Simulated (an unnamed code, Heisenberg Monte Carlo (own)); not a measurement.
# MnGa4: the spin model worked by hand

Given the computed couplings of MnGa4, work out by hand what they imply, and check the program's own numbers.

Calculated with the unnamed code; PBEsol; plane-wave spin-polarised DFT, collinear, PAW, exchange couplings from one run's states; PAW set soft_1.

Experimental background.

“Antiferromagnetic ground state in the MnGa4 intermetallic compound” (2018, arxiv:1802.03256) reports for MnGa4, cubic PtHg4 type, by magnetic susceptibility (several Ga-flux-grown crystals glued together): ordering temperature (Neel temperature) 393 K [susceptibility measured in a 5 T field].

In doubt: couplings from runs with rigid moments are approximate, which bears on exchange couplings and what follows from them.

**1. Starting point**

The structure is cubic, space group Im-3m (No. 229). The conventional cell has a = 5.544 Å, b = 5.544 Å, c = 5.544 Å, α = 90.00°, β = 90.00°, γ = 90.00°. Mn has 8 Ga at 2.40 Å nearest. Ga has 2 Mn at 2.40 Å nearest. Farther neighbours are not listed.

Structure file:

```cif
data_structure
_symmetry_space_group_name_H-M 'Im-3m'
_symmetry_Int_Tables_number 229
_cell_length_a 5.5437
_cell_length_b 5.5437
_cell_length_c 5.5437
_cell_angle_alpha 90.000
_cell_angle_beta 90.000
_cell_angle_gamma 90.000
_cell_volume 170.38
loop_
_atom_site_label
_atom_site_type_symbol
_atom_site_symmetry_multiplicity
_atom_site_Wyckoff_symbol
_atom_site_fract_x
_atom_site_fract_y
_atom_site_fract_z
_atom_site_occupancy
Mn1 Mn 2 a 0.00000 0.00000 0.00000 1
Ga1 Ga 8 c 0.25000 0.25000 0.75000 1
```

**2. What the run gave**

Contents of input.yaml:

```yaml
crystal:
  lattice:
    - [-5.54372878, 5.54372878, 5.54372878]
    - [0.0, 0.0, 5.54372878]
    - [0.0, 5.54372878, 0.0]
  atoms:
    - { symbol: Mn, position: [0.0, 0.0, 0.0], spin: 1.0 }
    - { symbol: Mn, position: [0.5, 0.0, 0.0], spin: -1.0 }
    - { symbol: Ga, position: [0.75, 0.0, 0.5] }
    - { symbol: Ga, position: [0.25, 0.0, 0.5] }
    - { symbol: Ga, position: [0.75, 0.5, 0.0] }
    - { symbol: Ga, position: [0.25, 0.5, 0.0] }
    - { symbol: Ga, position: [0.25, 0.0, 0.0] }
    - { symbol: Ga, position: [0.75, 0.0, 0.0] }
    - { symbol: Ga, position: [0.75, 0.5, 0.5] }
    - { symbol: Ga, position: [0.25, 0.5, 0.5] }
magnetization:
  spin_polarized: true
kpoints:
  mp_grid: { grid: [5, 10, 10] }
  band_path:
    path:
      - [0.0, 0.0, 0.0]
      - [0.5, 0.0, 0.5]
      - [0.0, 0.0, 0.5]
      - [0.0, 0.0, 0.0]
      - [0.5, 0.5, 0.5]
      - [0.5, 0.0, 0.5]
      - [0.5, 0.5, 0.5]
    npoints: 11
hamiltonian:
  xc: pbesol
  pseudopotentials: { kind: paw, paw: { folder: soft_1 }, xc_functional: pbe }
scf:
  occupations: { method: fermi_dirac, width: 0.1 }
  lower_state_search: "off"
output:
  write_bands: true
  eigenstates:
    nscf_kmesh: { grid: [5, 10, 10] }
    top_band: c134
    exchange_couplings: { magnetic: [{ species: Mn }] }
checkpoint:
  read: ground.run
```

Run with:

```bash
dft run input.yaml --threads 4 --pin off --max-ram 8192MiB --backend cpu --events-out ev --progress --plain --runs-dir out
```

Numbers of over 12 decimals in the logs are rounded to 6 here.

What it wrote:

```text
[...]
k-point 0 ↑: bands = [... 63 lower, 9.1334, 9.7063, 9.7063, 9.9204, 9.9204, 9.9204, 11.3113, 11.3113, ... 11 higher]
  k-point 1 ↑: bands = [... 63 lower, 9.1526, 9.3737, 9.5238, 10.1480, 10.2240, 10.3269, 11.3475, 11.3565, ... 11 higher]
  k-point 2 ↑: bands = [... 63 lower, 9.1411, 9.2257, 9.3800, 10.5384, 10.6849, 10.8534, 11.4670, 11.4820, ... 11 higher]
  k-point 27 ↓: bands = [... 63 lower, 9.5452, 9.9081, 9.9549, 12.9894, 12.9894, 13.4015, 13.4775, 13.7546, ... 11 higher]
[key lines of the parts left out:]
SCF converged after 2 iterations
Magnetization: 0.0000 μB (67.0000 up, 67.0000 down)
Free energy (F): -37685.191839 eV
Fermi energy:    11.038957 eV
```

Run time: 74 s. Hardware: 4 threads of Arm Neoverse V2, shared host; peak memory 1.5 GiB; 4.9 min of CPU time.

No rotation is typed; constrained moments failed or did not fit here, and the run fell back to rigid ones.

This run about the antiferromagnetic state, at rigid moments, gave the couplings below. The convention is E = −Σ J_ij e_i·e_j over ordered pairs of unit vectors, so every pair counts twice and J > 0 favours parallel moments. The Mn atoms that carry the moments see the same couplings, so one of them stands for all; s is +1 for neighbours whose moment is parallel in this state and −1 for opposed ones.

```
distance (Å)  neighbours z   s  J (meV)
        4.80             8  -1    -2.74
        5.54             6  +1     4.48
        7.84            12  +1  -0.0128
        9.19            24  -1  -0.0684
```

Shells beyond 9.19 Å are left out: from this cut on the running sum stays, over the next shells, within 2.5 % of the sum out to 9.6 Å, so closeness to the program's value is partly built in; the exercise shows the formula.

**3. Mean-field temperature**

Replace the neighbours of one spin by their thermal mean, ⟨e_j⟩ = s_j m ẑ. Since each pair enters the energy twice, the spin feels E = −h e_z with h = 2 J₀ m and J₀ = Σ z s J. A classical unit vector in this field has m = L(h/k_BT), and the Langevin function starts as L(x) ≈ x/3. A solution with m ≠ 0 first appears where 2 J₀/(3 k_BT) = 1.

| distance (Å) | z × s × J | term (meV) | running J₀ (meV) | 2 J₀/3k_B (K) |
| --- | --- | --- | --- | --- |
| 4.80 | 8 × (-1) × (-2.74) | 21.9 | 21.9 | 170 |
| 5.54 | 6 × (+1) × (4.48) | 26.9 | 48.8 | 378 |
| 7.84 | 12 × (+1) × (-0.0128) | -0.154 | 48.6 | 376 |
| 9.19 | 24 × (-1) × (-0.0684) | 1.64 | 50.3 | 389 |

With k_B = 0.08617 meV/K: T = 2 × 50.29 / (3 × 0.08617) = 389 K. The program, summing all shells, gives 378 K.

**4. A check against total energies**

The energy of a collinear order is −Σ z s J a spin, with the signs s of that order. Summed by program over every pair out to 9.6 Å, against the free energies of self-consistent runs at a smearing of 0.1 eV (meV a magnetic atom, above «antiferro q=(1/2,1/2,1/2) +−»; q in fractions of the reciprocal vectors of the smallest cell):

| typed order | from the couplings | self-consistent | largest moment (μB) |
| --- | --- | --- | --- |
| ferro + | 47.2 | 25.1 | 0.51 |

**5. Summary of results**

| Property | Result |
| --- | --- |
| J₀ from the table | 50.3 meV |
| mean-field temperature by hand | 389 K |
| mean-field temperature of the program | 378 K |

The table gives J₀ = 50.3 meV and a mean-field temperature of 389 K, 3.1 % from the program's value. Summed by distance, the neighbours at 5.54 Å support the order most, with 26.9 meV. The couplings miss the energies of the other orders by up to 88 %; leaving out the last 1 Å of pairs moves the sums by up to 3.28 meV. Fluctuations lower the estimate: 289 K by Tyablikov, 291 K by Monte Carlo (own code), smoothed heat-capacity peak and 320 K by its susceptibility peak, against 378 K in mean field.

**Limits.** The temperatures are classical; quantum spins would order higher, so which level comes nearest to experiment can rest on a cancellation. On simple test lattices, Monte Carlo cells of this size put the heat-capacity peak about 5 % under the transition. In sibling runs with other settings (strain; 6 of 6 at rigid moments) the mean-field temperature, where this order stays the lowest by its couplings, runs from 196 to 545 K. This exercise is set only for crystals whose listed pairs give the program's mean-field value within 4 %, so that agreement is no test of the method. Temperatures are for classical spins of fixed length. Couplings at rigid moments can miss size and sign. Moments collapsed or turned in other starts, so a Heisenberg model is a rough guide here. The cell is a computed entry of a database, at its computed volume; whether it is the phase that this substance takes at low temperature was not checked, so the results belong to this structure alone. The program's own search for lower states was off in the run that this rests on.

Calculation against experiment:

| quantity | measured | mean field, by hand | Tyablikov | Monte Carlo (own code), smoothed heat-capacity peak | its susceptibility peak |
| --- | --- | --- | --- | --- | --- |
| ordering temperature (K) | 393 | 389 (-1.0 %) | 289 (-26.6 %) | 291 (-26.0 %) | 320 (-18.5 %) |

Measured values from arxiv:1802.03256 (2018).

**Verdict.** For the ordering temperature, of the levels listed nearest comes mean field, by hand (-1.0 %) and farthest Tyablikov (-26.6 %). No cell relaxation is part of this session.

[Logs and program files are shortened in this print: banners, set-up blocks, solver, clock and traceback lines can be left out without a mark of their own.]

[Logs are printed without paths, hosts, clocks, repeated set-up lines and the standing remarks that a program may print on its own settings, such as how far it seeks lower states.]

[Hosts, paths, dates, database ids (printed as entryN), source tags and the programs' standing remarks are cut or masked in the printed files.]

[Where a cell is said to come from a database of computed structures, the database is the Materials Project.]
